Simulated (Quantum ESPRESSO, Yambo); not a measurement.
Related calculations, starting from PbSe (Clausthalite).

The structure is cubic, space group Fm-3m (No. 225). The conventional cell has a = 6.121 Å, b = 6.121 Å, c = 6.121 Å, α = 90.00°, β = 90.00°, γ = 90.00°. Nearest to Pb lie 6 Se at 3.06 Å. Nearest to Se lie 6 Pb at 3.06 Å. Farther neighbours and most contacts between anions are not listed.

```cif
data_structure
_symmetry_space_group_name_H-M 'P 1'
_symmetry_Int_Tables_number 1
_cell_length_a 4.3284
_cell_length_b 4.3284
_cell_length_c 4.3284
_cell_angle_alpha 60.000
_cell_angle_beta 60.000
_cell_angle_gamma 60.000
_cell_volume 57.34
loop_
_atom_site_label
_atom_site_type_symbol
_atom_site_fract_x
_atom_site_fract_y
_atom_site_fract_z
_atom_site_occupancy
Pb1 Pb 0.00000 0.00000 0.00000 1
Se2 Se 0.50000 0.50000 0.50000 1
```

The cell and positions come from the Crystallography Open Database and are kept as given unless a step says otherwise. Spin-orbit coupling is left out unless a run names it.

G0W0 on PBE (4×4×4 mesh, Godby-Needs plasmon pole) with the screening cutoff raised and the other setting held. Program: Yambo 5.3.0.

```tsv
run	1000 × cutoff^(−3/2) (eV^(−3/2))	G0W0 gap (eV)
83 bands, screening to 306.1 eV	0.1867	0.279
83 bands, screening to 197.3 eV	0.3608	0.280
83 bands, screening to 95.2 eV	1.077	0.254
83 bands, screening to 61.2 eV	2.089	0.186
```

Question: Fit the values against 1000 × cutoff^(−3/2) by a straight line and predict the withheld run, 83 bands, screening to 244.9 eV (1000 × cutoff^(−3/2) = 0.2609). How good is the prediction?

Least squares: the means are x = 0.9282 and y = 0.250 eV; Σ(x − x̄)(y − ȳ) = -0.1129 and Σ(x − x̄)² = 2.24, so the slope is -0.05038.

G0W0: 0.297 −0.0504 x eV, with an r.m.s. residual of 0.008 eV. It predicts 0.284 eV; the run gave 0.280 eV, a miss of −0.004 eV, 4 % of the range of the series. The prediction is good.

With all rows in place the slope between neighbours lies between -0.06768 and +0.006846, so the series is no line and its intercept is not to be trusted.

Bands and cutoff are coupled, so one setting never gives the basis limit.

Limits: not at the basis limit; model gap, bands may invert with spin-orbit coupling; no spin-orbit coupling; coarse k mesh.

Wall times in the study that this comes from, which may hold more runs than are used here (PBE, PbSe, 2 atoms, cutoff 104 Ry), all on 8 MPI ranks of AMD EPYC 7R43 (Zen 3), shared host:

| program | run | k-mesh | bands | wall time |
| --- | --- | --- | --- | --- |
| Quantum ESPRESSO's pw.x | SCF | 6×6×6 | – | 7.7 s |
| Quantum ESPRESSO's pw.x | states at fixed density | 4×4×4 | 262 | 18 s |

Each time is that of one step. Some steps read the files of earlier runs, which need not all be listed here.

[Paths, hosts, dates, memory and timing lines, banners, echoed tables and standing remarks are left out of the program output.]

[Logs are printed without paths, hosts, clocks, repeated set-up lines and the standing remarks that a program may print on its own settings, such as how far it seeks lower states.]

[Runs of the session that timed out or met a known fault of the program may be left out.]

[Hosts, paths, dates, database ids (printed as entryN), source tags and the programs' standing remarks are cut or masked in the printed files.]

[This study's Quantum ESPRESSO runs used version 7.5.]
